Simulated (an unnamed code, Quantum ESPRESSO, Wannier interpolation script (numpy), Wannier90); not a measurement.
# MnHg: anisotropy of the anomalous Hall effect

The moments of MnHg are set along different axes. Does the Hall vector follow them, and does its size change?

Calculated with the unnamed code; PBE, plane waves, spinors with spin–orbit coupling; Wannier interpolation.

This is a report of a sequence of runs, with most program output left out.

**1. Set-up**

The structure is cubic, space group Pm-3m (No. 221). Conventional cell: a = 3.315 Å, b = 3.315 Å, c = 3.315 Å, α = 90.00°, β = 90.00°, γ = 90.00°. Nearest to Mn lie 8 Hg at 2.87 Å. Nearest to Hg lie 8 Mn at 2.87 Å. Farther neighbours are not listed.

The cell is taken from the Crystallography Open Database. 

**2. The state with spin–orbit coupling, the unnamed code**

Without spin–orbit coupling the anomalous Hall conductivity of a collinear magnet vanishes, so the run uses two-component states. It also sets the energy scale for the windows of the Wannier step. With the coupling on, the direction of the moments lowers the symmetry and decides which components may be finite. A path through the zone is solved too, as a test for the model.

Starting order: parallel moments, majority spin along (0.00, 0.00, 1.00).

The input, input.yaml:

```yaml
crystal:
  lattice:
    - [3.315, 0.0, 0.0]
    - [0.0, 3.315, 0.0]
    - [0.0, 0.0, 3.315]
  atoms:
    - { symbol: Mn, position: [0.5, 0.5, 0.5], spin: 3.5, spin_axis: [0.0, 0.0, 1.0] }
    - { symbol: Hg, position: [0.0, 0.0, 0.0] }
kpoints:
  mp_grid: { grid: [6, 6, 6] }
  band_path:
    path:
      - [0.0, 0.0, 0.0]
      - [0.0, 0.5, 0.0]
      - [0.5, 0.5, 0.0]
      - [0.0, 0.0, 0.0]
      - [0.5, 0.5, 0.5]
      - [0.0, 0.5, 0.0]
    npoints: 15
scf:
  occupations: { method: fermi_dirac, width: 0.05 }
  n_extra_bands: 19
  max_iter: 120
hamiltonian:
  xc: pbe
  pseudopotentials: { kind: nc_fr }
magnetization:
  noncollinear: true
  spin_orbit: true
basis:
  ecutwfc: 1040.0
output:
  write_bands: true
  eigenvalues: true
checkpoint:
  write: ck
```

Launch:

```bash
$ dft run input.yaml --threads 2 --pin off --max-ram 6144MiB --backend cpu --events-out ev --progress --plain --runs-dir out
```

Wall time 58 s (2 threads of Arm Neoverse V2, shared host); peak memory 0.75 GiB.

Numbers from this step:

- Fermi energy: 16.37 eV
- magnetization: 4.034 μB

The run ends ferromagnetic, in the typed pattern.

The cutoff lies under the one recommended for these potentials, to save time; total energies need not be converged at it.

**3. Wannier functions**

The dense sums are done on a tight-binding model made from this coarse mesh. The frozen window covers the Fermi energy, where the model has to be best; the outer window reaches high to give the trial orbitals states to project on.

Trial orbitals: Mn 4s, Mn 4p, Mn 3d, Hg 6s, Hg 6p and Hg 5d (36 spinor functions). The windows are counted from the Fermi energy of the run before: outer to 35.9 eV above it, frozen to 3.0 eV.

input.yaml, the sections that differ from step 2:

```yaml
kpoints:
  mp_grid: { grid: [6, 6, 6] }
checkpoint:
  read: ck
  post_process_only: true
output:
  wannier:
    kmesh: [4, 4, 4]
    projections:
      - { species: Mn, l: s, shell: 4 }
      - { species: Mn, l: p, shell: 4 }
      - { species: Mn, l: d, shell: 3 }
      - { species: Hg, l: s, shell: 6 }
      - { species: Hg, l: p, shell: 6 }
      - { species: Hg, l: d, shell: 5 }
    seedname: w
    disentanglement:
      window: [6.48, 52.31]
      frozen_window: [6.48, 19.37]
      conv_tol: 1.0e-07
      mix: 1.0
    minimise: true
    conv_tol: 1.0e-05
    max_iter: 1500
    write_tb: true
    ahc: { kmesh: [16, 16, 16], sigma_tolerance_s_per_cm: 10.0 }
# crystal, scf, hamiltonian, magnetization, basis: as in step 2
```

Run time: 3.1 min. Hardware: 2 threads; peak memory 1.1 GiB.

Read from the output:

| Property | Result |
| --- | --- |
| gauge-invariant spread | 25.72 Å² |
| total spread | 31.85 Å² |
| line searches of the spread | 38 |
| subspace iterations | 38 |
| mean miss of frozen states between mesh points | 0.01239 eV |

The run warns that some states missed the solver's threshold; the test on the path below shows whether that reached the model.

**4. Sums over the zone**

Now the model is summed over the zone. Several meshes show the convergence; the finer ones use the symmetry of the state to skip equivalent points.

A script picks the subspace from the projections, lowers the spread by a short descent, and takes spin and orbital operators from the orthonormalised projections. Pairs of states closer than 0.02 eV are damped in the spin and orbital sums (the key broadening serves the optics alone). Meshes are rounded to multiples of the Wannier mesh, and the results are averaged over the point group, which imposes its zeros and equalities. The tops of the windows are set anew from the energies on the Wannier mesh. Vectors are given as (σ_yz, σ_zx, σ_xy). The axis is that of the majority spin, which the programs print as a positive magnetization (up less down electrons); the magnetic moment of electrons points against their spin, so papers that count along it give the other sign.

The input, berry.in:

```
seed = w
model = projections
fermi_energy = 16.37080
temperature = 300
threads = 2
electrons = 19
moments = 0.000 0.000 3.658  -0.000 0.000 0.021
meshes = 20 20 20  44 44 44  64 64 64
reduce_mesh = true
outer_window = 6.48 52.15
frozen_window = 6.48 19.37
subspace_iterations = 15
spread_steps = 150
start = atomic
broadening = 0.1
plane = -0.5 -0.0 -0.5  1 0 0  0 0 1
plane_points = 61
node_window = 0.2
node_mesh = 14
tight_binding_limit = true
bands_file = bands.tsv
path = 0 0 0  0 0.5 0  0.5 0.5 0  0 0 0  0.5 0.5 0.5  0 0.5 0
check_window = 1.5
```

Launch:

```bash
$ python berry.py berry.in
```

Wall time 80 s (2 threads); peak memory 0.32 GiB.

Counting electrons on the dense mesh moves the Fermi energy by -71 meV from the typed one; the mesh and smearing of the self-consistent run and the miss of the model all enter. All sums of the script use the moved value.

The model follows the run's bands within 1.5 eV of the Fermi energy to 21 meV r.m.s. and 139 meV at worst, inside the 50 and 400 meV that were set as limits.

On the meshes from coarse to fine the Hall conductivity along the spin axis at 300 K reads -36, 21 and 8 S/cm. The value is small, and the last step changes it by about 12.

On the meshes from coarse to fine the spin Hall component z:xy at 300 K reads 81, 106 and 102 (hbar/e) S/cm. The last step changes it by about 4 %.

T = 300 K, mesh [64, 64, 64]. Table of anomalous Hall conductivity, xy by shift of the Fermi energy, zero at the neutral filling:

shift of the Fermi energy (eV), anomalous Hall conductivity, xy (S/cm) and a bar from the least value:
```
    -1.50       -146 ##########
    -1.40       -154 ##########
    -1.30       -200 ########
    -1.20       -223 #######
    -1.10       -272 ######
    -1.00       -295 #####
    -0.90       -354 ###
    -0.80       -376 ##
    -0.65       -289 #####
    -0.55       -237 #######
    -0.45       -233 #######
    -0.35       -178 #########
    -0.25       -103 ###########
    -0.15        -46 #############
    -0.05         -6 ###############
     0.00          8 ###############
     0.05         18 ###############
     0.15          4 ###############
     0.25       -114 ###########
     0.35       -154 ##########
     0.45       -352 ###
     0.55       -325 ####
     0.65       -435 
     0.80        226 #######################
     0.90        443 ##############################
     1.00        -47 #############
     1.10        193 #####################
     1.20         86 ##################
     1.30       -191 ########
     1.40        251 #######################
     1.50        303 #########################
```

T = 300 K, mesh [64, 64, 64]. Spin Hall conductivity, z:xy against shift of the Fermi energy, zero at the neutral filling:

```csv
shift of the Fermi energy (eV),"spin Hall conductivity, z:xy ((hbar/e) S/cm)"
-1.50,253
-1.35,181
-1.20,128
-1.05,148
-0.95,140
-0.80,175
-0.65,185
-0.50,168
-0.35,155
-0.20,136
-0.05,112
0.00,102
0.05,86.1
0.20,7.1
0.35,-61.3
0.50,-168
0.65,-289
0.80,-240
0.95,-182
1.05,-141
1.20,-50.4
1.35,-117
1.50,-70.6
```

**5. Self-consistent run, the unnamed code**

The moments are set along another axis, and the chain is run anew.

Starting order: parallel moments, majority spin along (0.58, 0.58, 0.58).

input.yaml, the sections that differ from step 3:

```yaml
crystal:
  lattice:
    - [3.315, 0.0, 0.0]
    - [0.0, 3.315, 0.0]
    - [0.0, 0.0, 3.315]
  atoms:
    - { symbol: Mn, position: [0.5, 0.5, 0.5], spin: 3.5, spin_axis: [0.57735027, 0.57735027, 0.57735027] }
    - { symbol: Hg, position: [0.0, 0.0, 0.0] }
kpoints:
  mp_grid: { grid: [6, 6, 6] }
  band_path:
    path:
      - [0.0, 0.0, 0.0]
      - [0.0, 0.5, 0.0]
      - [0.5, 0.5, 0.0]
      - [0.0, 0.0, 0.0]
      - [0.5, 0.5, 0.5]
      - [0.0, 0.5, 0.0]
    npoints: 15
output:
  write_bands: true
  eigenvalues: true
checkpoint:
  write: ck
# scf, hamiltonian, magnetization, basis: as in step 3
```

Launch:

```bash
$ dft run input.yaml --threads 2 --pin off --max-ram 6144MiB --backend cpu --events-out ev --progress --plain --runs-dir out
```

Wall time 51 s (2 threads); peak memory 0.75 GiB; 1.7 min of CPU time.

This step gave:

- Fermi energy: 16.37 eV
- magnetization: 4.034 μB

The run ends ferromagnetic, in the typed pattern.

**6. The Wannier set**

The Wannier step is made anew for this run.

Trial orbitals: Mn 4s, Mn 4p, Mn 3d, Hg 6s, Hg 6p and Hg 5d (36 spinor functions). The windows are counted from the Fermi energy of the run before: outer to 35.9 eV above it, frozen to 3.0 eV.

input.yaml, the sections that differ from step 5:

```yaml
kpoints:
  mp_grid: { grid: [6, 6, 6] }
checkpoint:
  read: ck
  post_process_only: true
output:
  wannier:
    kmesh: [4, 4, 4]
    projections:
      - { species: Mn, l: s, shell: 4 }
      - { species: Mn, l: p, shell: 4 }
      - { species: Mn, l: d, shell: 3 }
      - { species: Hg, l: s, shell: 6 }
      - { species: Hg, l: p, shell: 6 }
      - { species: Hg, l: d, shell: 5 }
    seedname: w
    disentanglement:
      window: [6.48, 52.31]
      frozen_window: [6.48, 19.37]
      conv_tol: 1.0e-07
      mix: 1.0
    minimise: true
    conv_tol: 1.0e-05
    max_iter: 1500
    write_tb: true
    ahc: { kmesh: [16, 16, 16], sigma_tolerance_s_per_cm: 50.0 }
# crystal, scf, hamiltonian, magnetization, basis: as in step 5
```

It took 2.3 min on 2 threads; peak memory 1.1 GiB; 4.6 min of CPU time.

Read from the output:

```yaml
gauge_invariant_spread: 25.73 Å²
total_spread: 31.86 Å²
line_searches_of_the_spread: 41
subspace_iterations: 38
mean_miss_of_frozen_states_between_mesh_points: 0.01190 eV
```

The run warns that some states missed the solver's threshold; the test on the path below shows whether that reached the model.

**7. Sums over the zone**

The script again builds its own model from the overlaps and sums it.

The input, berry.in:

```
seed = w
model = projections
fermi_energy = 16.37088
temperature = 300
threads = 2
electrons = 19
moments = 2.112 2.112 2.112  0.012 0.012 0.012
meshes = 16 16 16  36 36 36  56 56 56
reduce_mesh = true
outer_window = 6.48 52.15
frozen_window = 6.48 19.37
subspace_iterations = 15
spread_steps = 150
start = atomic
l_leaves_out = 2 5  # p shells of the metals
broadening = 0.05
plane = -0.0 -0.5 -0.5  0 1 0  0 0 1
plane_points = 61
node_window = 0.2
node_mesh = 14
tight_binding_limit = true
bands_file = bands.tsv
path = 0 0 0  0 0.5 0  0.5 0.5 0  0 0 0  0.5 0.5 0.5  0 0.5 0
check_window = 1.5
```

Launch:

```bash
$ python berry.py berry.in
```

Run time: 60 s. Hardware: 2 threads; peak memory 0.35 GiB.

Counting electrons on the dense mesh moves the Fermi energy by -74 meV from the typed one; the mesh and smearing of the self-consistent run and the miss of the model all enter. All sums of the script use the moved value.

The model follows the run's bands within 1.5 eV of the Fermi energy to 21 meV r.m.s. and 144 meV at worst, inside the 50 and 400 meV that were set as limits.

On the meshes from coarse to fine the Hall conductivity along the spin axis at 300 K reads -151, -188 and -163 S/cm. The last step changes it by about 16 %, so the sum is not converged.

T = 300 K, mesh [56, 56, 56]. Anomalous Hall conductivity, yz = zx = xy against shift of the Fermi energy, zero at the neutral filling:

```csv
shift of the Fermi energy (eV),"anomalous Hall conductivity, yz = zx = xy (S/cm)"
-1.50,117
-1.35,46.3
-1.20,-16.2
-1.05,-161
-0.95,-227
-0.80,-357
-0.65,-283
-0.50,-244
-0.35,-217
-0.20,-151
-0.05,-106
0.00,-93.9
0.05,-90.3
0.20,-134
0.35,-82.6
0.50,-236
0.65,-183
0.80,118
0.95,81.3
1.05,-46.2
1.20,-66.7
1.35,-117
1.50,210
```

**8. The runs together**

```csv
run,Hall conductivity along the spin axis (S/cm),"miss along the path near the Fermi energy, r.m.s. (eV)",Hall vector (S/cm),core-minutes
"spin along (0.00, 0.00, 1.00)",8,0.0209,"(0, 0, 8)",11
"spin along (0.58, 0.58, 0.58)",-163,0.0214,"(-94, -94, -94)",8.4
```

**9. What came out**

* Hall conductivity along the spin axis, spin along (0.00, 0.00, 1.00): 8 S/cm, in doubt
* Hall conductivity along the spin axis, spin along (0.58, 0.58, 0.58): -163 S/cm, in doubt

The part along the spin axis is 8 and -163 S/cm for the axes in turn, a spread of 105 % of the largest, against a last mesh step of up to 25 S/cm. In doubt for spin along (0.00, 0.00, 1.00): the Hall value (the coarsest mesh lies far off, so two meshes alone agree). In doubt for spin along (0.58, 0.58, 0.58): the Hall value (not converged in the mesh). The key l_leaves_out is set in some of the runs alone, so the orbital Hall values in their logs rest on different operators. The free energies of the axes agree within 0.05 meV a cell, too close to name an easy axis. Only the intrinsic part is computed; wherever there are carriers, scattering adds side-jump and skew parts of either sign. The typed magnetic state was kept; it was not shown to be the lowest, and a real sample may order otherwise.

[Logs and program files are shortened in this print: banners, set-up blocks, solver, clock and traceback lines can be left out without a mark of their own.]

[Logs are printed without paths, hosts, clocks, repeated set-up lines and the standing remarks that a program may print on its own settings, such as how far it seeks lower states.]

[Hosts, paths, dates, database ids (printed as entryN), source tags and the programs' standing remarks are cut or masked in the printed files.]

[Where a cell is said to come from a database of computed structures, the database is the Materials Project.]

[Lattice constants of own cells that a recipe calls measured were typed without a cited source.]

[This study's Quantum ESPRESSO runs used version 7.5.]
